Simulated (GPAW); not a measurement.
**Bands by layer and vacuum level of monolayer T-TaS2**

Aim: the bands that angle-resolved photoemission would see on monolayer T-TaS2, and the vacuum level. The plain 1×1 cell leaves out the charge-density wave that the real sheet forms. Spin–orbit coupling is left out of the bands unless a step names it.

Main program and level: GPAW 26.7.0; DFT, PBEsol, PAW datasets of GPAW, plane waves, scalar-relativistic.

Most raw output is cut from this account.

### Step 1. The structure

It takes space group R3m (No. 160, trigonal). The conventional cell has a = 3.360 Å, b = 3.360 Å, c = 37.401 Å, α = 90.00°, β = 90.00°, γ = 120.00°. Ta has 6 S at 2.48 Å nearest. Nearest to Ta lie 6 S at 2.47 Å. S has 3 Ta at 2.48 Å nearest. Nearest to S lie 3 Ta at 2.47 Å. Nearest to S lie 3 Ta at 2.47 Å. Farther neighbours and most contacts between anions are not listed.

Structure file:

```cif
data_structure
_symmetry_space_group_name_H-M 'R3m:H'
_symmetry_Int_Tables_number 160
_cell_length_a 3.3598
_cell_length_b 3.3598
_cell_length_c 37.4013
_cell_angle_alpha 90.000
_cell_angle_beta 90.000
_cell_angle_gamma 120.000
_cell_volume 365.64
loop_
_atom_site_label
_atom_site_type_symbol
_atom_site_symmetry_multiplicity
_atom_site_Wyckoff_symbol
_atom_site_fract_x
_atom_site_fract_y
_atom_site_fract_z
_atom_site_occupancy
Ta1 Ta 3 a 0.66667 0.33333 0.25044 1
Ta2 Ta 3 a 0.00000 0.00000 0.08311 1
S1 S 3 a 0.33333 0.66667 0.29168 1
S2 S 3 a 0.66667 0.33333 0.12387 1
S3 S 3 a 0.33333 0.66667 0.20917 1
S4 S 3 a 0.33333 0.66667 0.04240 1
```

### Step 2. The crystal that the slab is cut from

The crystal itself, as given and without relaxation, is the reference for what the surface changes.

File run.py:

```python
import json
import numpy as np
from ase import Atoms
from ase.parallel import paropen
from gpaw import GPAW, PW, FermiDirac, Mixer, MixerDif, setup_paths

setup_paths.insert(0, '.')
atoms = Atoms(['Ta', 'Ta', 'S', 'S', 'S', 'S'],
              cell=[[1.679912, 0.969898, 12.467101], [-1.679912, 0.969898, 12.467101], [0.0, -1.939796, 12.467101]],
              scaled_positions=[[0.917107, 0.917107, 0.917107], [0.083111, 0.083111, 0.083111], [0.625011, 0.625011, 0.625011], [0.790537, 0.790537, 0.790537], [0.542506, 0.542506, 0.542506], [0.375729, 0.375729, 0.375729]],
              pbc=(True, True, True))
params = dict(mode=PW(420),
              xc='PBEsol',
              kpts={'size': (8, 8, 8), 'gamma': True},
              occupations=FermiDirac(0.05),
              nbands=-4,
              maxiter=200,
              txt='gs.txt')
atoms.calc = calc = GPAW(**params)
atoms.get_potential_energy()
ef = calc.get_fermi_level()
nk, ns = len(calc.get_ibz_k_points()), calc.get_number_of_spins()
out = dict(free=atoms.get_potential_energy(force_consistent=True), ef=ef, nel=calc.get_number_of_electrons(), cell=atoms.cell[:], frac=atoms.get_scaled_positions(wrap=False),
           eig=[[calc.get_eigenvalues(k, s) for k in range(nk)] for s in range(ns)], forces=atoms.get_forces(apply_constraint=False))
with paropen('out.json', 'w') as f:
    json.dump(out, f, default=lambda a: a.tolist())
```

The run is started by

```console
$ gpaw-setup -f PBEsol Ta > setup.log
$ gpaw-setup -f PBEsol S > setup.log
$ OMP_NUM_THREADS=1 mpirun -n 4 gpaw python run.py > run.log
```

The job ended after 9.2 min (4 MPI ranks of Arm Neoverse V1, shared host).

Numbers from this step:

```
free energy  : -45.18 eV
Fermi energy : 6.702 eV
```

### Step 3. Relaxing the atoms

System of this step: TaS2. The cell holds 3 atoms: 2 S and 1 Ta. Cell: a = 3.360 Å, b = 3.360 Å, c = 18.047 Å, α = 90.0°, β = 90.0°, γ = 120.0°. It derives from TaS2. How the cell was made: sheets cut from a layered crystal; 1 sheet. Regions: L1, 1 atom (1 S); L2, 1 atom (1 Ta); L3, 1 atom (1 S). Vacuum lies along c.

Levels and vacuum steps follow bond lengths, so the atoms are relaxed first.

File run.py:

```python
import json
import numpy as np
from ase import Atoms
from ase.parallel import paropen
from gpaw import GPAW, PW, FermiDirac, Mixer, MixerDif, setup_paths
from ase.constraints import FixAtoms
from ase.optimize import BFGS

setup_paths.insert(0, '.')
atoms = Atoms(['S', 'Ta', 'S'],
              cell=[[3.359825, 0.0, 0.0], [-1.679912, 2.909693, 0.0], [0.0, 0.0, 18.047246]],
              scaled_positions=[[0.666667, 0.333333, 0.584424], [0.0, 0.0, 0.499955], [0.333333, 0.666667, 0.415576]],
              pbc=(True, True, True),
              magmoms=[0.0, -0.6, 0.0])
params = dict(mode=PW(420),
              xc='PBEsol',
              kpts={'size': (12, 12, 1), 'gamma': True},
              occupations=FermiDirac(0.05),
              nbands=-8,
              maxiter=200,
              txt='gs.txt',
              mixer=MixerDif(0.05, 8, 80))
atoms.calc = calc = GPAW(**params)
opt = BFGS(atoms, trajectory='relax.traj', logfile='relax.log')
done = opt.run(fmax=0.03, steps=45)
atoms.get_potential_energy()
ef = calc.get_fermi_level()
nk, ns = len(calc.get_ibz_k_points()), calc.get_number_of_spins()
out = dict(free=atoms.get_potential_energy(force_consistent=True), ef=ef, nel=calc.get_number_of_electrons(), cell=atoms.cell[:], frac=atoms.get_scaled_positions(wrap=False),
           eig=[[calc.get_eigenvalues(k, s) for k in range(nk)] for s in range(ns)], forces=atoms.get_forces(apply_constraint=False), moments=atoms.get_magnetic_moments(), done=bool(done))
out['v'] = calc.get_electrostatic_potential().mean(axis=(0, 1))
with paropen('out.json', 'w') as f:
    json.dump(out, f, default=lambda a: a.tolist())
```

The run is started by

```console
$ gpaw-setup -f PBEsol S > setup.log
$ gpaw-setup -f PBEsol Ta > setup.log
$ OMP_NUM_THREADS=1 mpirun -n 4 gpaw python run.py > run.log
```

It took 2.9 min on 4 MPI ranks; 11 min of CPU time.

No atom moved by 0.005 Å in the relaxation.

Numbers from this step:

- free energy: -22.51 eV
- Fermi energy: -0.8631 eV
- work function, upper face: 5.084 eV
- work function, lower face: 5.084 eV

### Step 4. Bands by layer

The main run: bands along the zone's path, the DOS and the planar potential.

File run.py:

```python
import json
import numpy as np
from ase import Atoms
from ase.parallel import paropen
from gpaw import GPAW, PW, FermiDirac, Mixer, MixerDif, setup_paths

setup_paths.insert(0, '.')
atoms = Atoms(['S', 'Ta', 'S'],
              cell=[[3.359825, 0.0, 0.0], [-1.679912, 2.909693, 0.0], [0.0, 0.0, 18.047246]],
              scaled_positions=[[0.666667, 0.333333, 0.584205], [0.0, -0.0, 0.499996], [0.333333, 0.666667, 0.415754]],
              pbc=(True, True, True),
              magmoms=[0.0, -0.6, 0.0])
params = dict(mode=PW(420),
              xc='PBEsol',
              kpts={'size': (12, 12, 1), 'gamma': True},
              occupations=FermiDirac(0.05),
              nbands=-8,
              maxiter=200,
              txt='gs.txt',
              mixer=MixerDif(0.05, 8, 80))
atoms.calc = calc = GPAW(**params)
atoms.get_potential_energy()
ef = calc.get_fermi_level()
nk, ns = len(calc.get_ibz_k_points()), calc.get_number_of_spins()
out = dict(free=atoms.get_potential_energy(force_consistent=True), ef=ef, nel=calc.get_number_of_electrons(), cell=atoms.cell[:], frac=atoms.get_scaled_positions(wrap=False),
           eig=[[calc.get_eigenvalues(k, s) for k in range(nk)] for s in range(ns)], forces=atoms.get_forces(apply_constraint=False), moments=atoms.get_magnetic_moments())
out['v'] = calc.get_electrostatic_potential().mean(axis=(0, 1))
out['site_potential'] = calc.get_atomic_electrostatic_potentials()
dos = calc.dos(shift_fermi_level=False)
e = ef + np.arange(-30, 12, 0.05)
out['e'], out['dos'] = e - ef, dos.raw_dos(e, width=0.15)
kpts = [[0.333333, 0.333333, 0.0], [0.316667, 0.316667, 0.0], [0.3, 0.3, 0.0], [0.283333, 0.283333, 0.0], ..., [0.35, 0.3, 0.0]]  # list cut here
bands = calc.fixed_density(kpts=kpts, symmetry='off', txt='bands.txt', convergence={'bands': -2})
out['band_e'] = [[bands.get_eigenvalues(k, s) for k in range(len(kpts))] for s in range(ns)]
bands.write('bands.gpw', mode='all')
with paropen('out.json', 'w') as f:
    json.dump(out, f, default=lambda a: a.tolist())
```

Run time: 1.7 min. Hardware: 4 MPI ranks; 6.8 min of CPU time.

This step gave:

```yaml
fermi_energy: -0.8633 eV
work_function_upper_face: 5.085 eV
work_function_lower_face: 5.085 eV
dos_at_the_fermi_level: 1.599 states/eV/cell
```

A(k,E), total, spin up over k along the path and E. Zero: Fermi level.

Ten even steps from '_' (0.03 eV⁻¹) to '@' (3.49 eV⁻¹), each cell a mean:
```
__..----------++**++==..____--==----::______________....____
____..::--::..________________......______..--====::..______
__..--::::----..______________________..==++======++++--..__
==--________..--..________________::++**==::______..::++**==
%%++--....____..----__________::****--..________________::##
..--++**++==----======::....++**--____________________..--..
______..--========++##@@%%@@**::____________________..--____
____________..........--++--::----::______________::::______
______________________==##==..____::----::......::::________
__________________..==++::====::______..::------..__________
____________::--==++++..____--==++==::..::::::::..__________
________::--::::==**==::..::==**--==****==--::::--..________
__..::--::..::====::..::--::....::____::--========**==::..__
****--..::++**==::..__......__..--::..............::==--++**
**####%%%%==..::======**##**======**======++========**%%##**
....======------..::==::..::==--....==========++++======....
::==--..::==++====::__________..--======----========--::==::
@@**====****==++::______________::====--::..______....--++@@
..--==--..______::----......::--::....::--____________::--::
____________________..::::::..__________..--::....::--::____
____________________________________________::--::..________
____________________________________________________________
```
Columns: k along the path (Å⁻¹) from 0 to 2.95; rows upwards: E (eV) from -7.7 to 3.7.

A(k,E), total, spin dn over k along the path and E. Zero: Fermi level.

Ten even steps from '_' (0.03 eV⁻¹) to '@' (3.49 eV⁻¹), each cell a mean:
```
__..----------++**++==..____--==----::______________....____
____..::--::..________________......______..--====::..______
__..--::::----..______________________..==++======++++--..__
==--________..--..________________::++**==::______..::++**==
%%++--....____..----__________::****--..________________::##
..--++**++==----======::....++**--____________________..--..
______..--========++##@@%%@@**::____________________..--____
____________..........--++--::----::______________::::______
______________________==##==..____::----::......::::________
__________________..==++::====::______..::------..__________
____________::--==++++..____--==++==::::::::::::..__________
________::--::::==**==::..::==**--==****==--::::--..________
__..::--::..::====::..::--::....::____::--========**==::..__
****--..::++**==::..__......__..--::..............::==--++**
**####%%%%==..::======**##**======**======++========**%%##**
....======------..::==::..::==--....==========++++======....
::==--..::==++====::__________..--======----========--::==::
@@**====****==++::______________::====--::..______....--++@@
..--==--..______::----......::--::....::--____________::--::
____________________..::::::..__________..--::....::--::____
____________________________________________::--::..________
____________________________________________________________
```
Columns: k along the path (Å⁻¹) from 0 to 2.95; rows upwards: E (eV) from -7.7 to 3.7.

A(k,E), top over k along the path and E. Zero: Fermi level.

Ten even steps from '_' (0.02 eV⁻¹) to '@' (2.12 eV⁻¹), each cell a mean:
```
____::--::::--==**++==..__..--==----::______________....____
________......________________....__________________________
__________....__________________________....______......____
::..__________::..________________..----..____________::--::
==--::..________::::__________..====::__________________..--
__..::==--------------..__..--==::______________________..__
________..::::::::--==++==++--..____________________..::____
____________________....::::..::::..______________..::______
______________________==%%++..____..::::....____::..________
__________________..--++::++==::______....::::::..__________
____________::--====++..____====++==::::::::----..__________
________::==--::==**==::..::==**--==****==------==..________
__..::==::..::--==::__::--::....::____::==========##==::..__
##**==..::++**==::______________--::..............::++==**##
**####%%##==..::--::::--====::::::++------==========**%%####
....======----::....::......::::....--------============::..
::==::....--==--::..__________..::--====----==++++==----==::
@@++--==++++====::______________..----::::....____..::--++@@
::------..______..::::......::--::..__::::____________::--::
____________________..::::::..__________..--......::--::____
____________________________________________..::::..________
____________________________________________________________
```
Columns: k along the path (Å⁻¹) from 0 to 2.95; rows upwards: E (eV) from -7.7 to 3.7.

A(k,E), middle over k along the path and E. Zero: Fermi level.

Values in eV⁻¹, 12 rows by 16 columns, each cell a mean:
```
0.09 0.59 0.71 0.46 0.61 0.40 0.07 0.23 0.46 0.37 0.10 0.34 0.99 0.64 0.24 0.07
0.61 1.08 0.89 0.79 0.22 0.06 0.03 0.04 0.09 0.27 1.26 1.83 1.47 1.61 1.68 0.60
1.70 1.02 0.48 0.31 0.64 0.37 0.09 0.18 0.87 1.16 0.53 0.16 0.11 0.13 0.28 1.63
0.17 0.49 0.90 1.03 0.98 1.23 1.51 1.40 0.58 0.13 0.07 0.05 0.04 0.08 0.48 0.24
0.04 0.05 0.07 0.10 0.12 0.17 0.45 0.31 0.34 0.52 0.44 0.27 0.19 0.34 0.09 0.04
0.03 0.03 0.04 0.10 0.18 0.33 0.12 0.26 0.33 0.24 0.21 0.32 0.30 0.06 0.03 0.03
0.05 0.13 0.19 0.19 0.38 0.29 0.24 0.25 0.28 0.25 0.33 0.32 0.30 0.28 0.13 0.05
0.69 0.61 0.41 0.44 0.41 0.45 0.61 0.51 0.49 0.43 0.30 0.31 0.24 0.25 0.47 0.68
0.17 0.44 0.60 0.42 0.46 0.69 0.65 0.70 0.56 0.38 0.55 0.57 0.59 0.54 0.43 0.18
0.46 0.50 0.66 0.95 0.79 0.20 0.10 0.13 0.46 0.90 0.54 0.23 0.12 0.12 0.19 0.42
0.06 0.13 0.07 0.06 0.18 0.56 0.63 0.62 0.38 0.10 0.21 0.32 0.17 0.20 0.21 0.08
0.01 0.02 0.02 0.02 0.02 0.04 0.05 0.04 0.03 0.02 0.02 0.06 0.15 0.08 0.02 0.01
```
Columns: k along the path (Å⁻¹) from 0 to 2.95; rows upwards: E (eV) from -7.7 to 3.7.

Peaks of A(k,E) at the labelled points: for each region the eleven nearest the zero at most, each over 6 % of that point's highest, and the highest may be left out; weight and spread sum the levels within three half widths or 0.3 eV, so near peaks share levels. Peaks of the spectral function, the first 40 of 55 rows:

| point | weight on | E (eV) | A (1/eV) | weight near the peak | rms spread of levels (eV) |
| --- | --- | --- | --- | --- | --- |
| K | total | -5.34 | 10.65 | 6 | 0.077 |
| K | total | -3.58 | 10.85 | 6 | 0.071 |
| K | total | 1.34 | 5.879 | 6 | 0.151 |
| K | total | 1.62 | 9.27 | 6 | 0.151 |
| K | top | -5.34 | 3.184 | 1.822 | 0.078 |
| K | top | -3.58 | 3.453 | 1.984 | 0.074 |
| K | top | 1.62 | 1.734 | 0.948 | 0.12 |
| K | middle | -5.32 | 1.079 | 0.556 | 0.063 |
| K | middle | -3.6 | 1.788 | 0.848 | 0.023 |
| K | middle | 1.32 | 2.849 | 2.527 | 0.159 |
| K | middle | 1.62 | 3.506 | 2.527 | 0.159 |
| Γ | total | -6.26 | 4.297 | 2 | 0 |
| Γ | total | -3.9 | 8.594 | 4 | 0 |
| Γ | total | -2.62 | 4.444 | 2 | 0 |
| Γ | total | -0.74 | 8.876 | 4 | 0 |
| Γ | total | 0.06 | 9.467 | 6 | 0.164 |
| Γ | total | 0.38 | 5.8 | 6 | 0.164 |
| Γ | top | -6.26 | 1.08 | 0.503 | 0 |
| Γ | top | -3.9 | 1.551 | 0.717 | 0 |
| Γ | top | -2.62 | 1.297 | 0.591 | 0 |
| Γ | top | -0.74 | 3.176 | 1.474 | 0 |
| Γ | top | 0.06 | 1.019 | 0.862 | 0.171 |
| Γ | top | 0.4 | 1.269 | 0.862 | 0.171 |
| Γ | middle | -6.26 | 1.585 | 0.74 | 0 |
| Γ | middle | -3.9 | 2.777 | 1.301 | 0 |
| Γ | middle | -2.62 | 0.515 | 0.217 | 0 |
| Γ | middle | -0.74 | 0.382 | 0.11 | 0 |
| Γ | middle | 0.06 | 3.875 | 2.084 | 0.125 |
| M | total | -6.82 | 4.304 | 2 | 0 |
| M | total | -4.86 | 4.745 | 2 | 0 |
| M | total | -4.34 | 5.129 | 4 | 0.213 |
| M | total | -3.92 | 4.956 | 4 | 0.213 |
| M | total | -2.82 | 4.557 | 2 | 0 |
| M | total | -1.98 | 4.565 | 2 | 0 |
| M | total | -1.12 | 4.444 | 2 | 0 |
| M | total | 2.42 | 4.55 | 2 | 0 |
| M | total | 2.98 | 4.549 | 2 | 0 |
| M | top | -6.82 | 1.192 | 0.553 | 0 |
| M | top | -4.86 | 1.716 | 0.743 | 0 |
| M | top | -4.34 | 1.459 | 1.104 | 0.213 |

[end of part 1 of 2]

[Logs are printed without paths, hosts, clocks, repeated set-up lines and the standing remarks that a program may print on its own settings, such as how far it seeks lower states.]

[Hosts, paths, dates, database ids (printed as entryN), source tags and the programs' standing remarks are cut or masked in the printed files.]

[Maps of the electrostatic potential energy from the unnamed code leave out the sawtooth potential of an applied field or a dipole correction, so their vacuum need not be flat; work functions include it.]
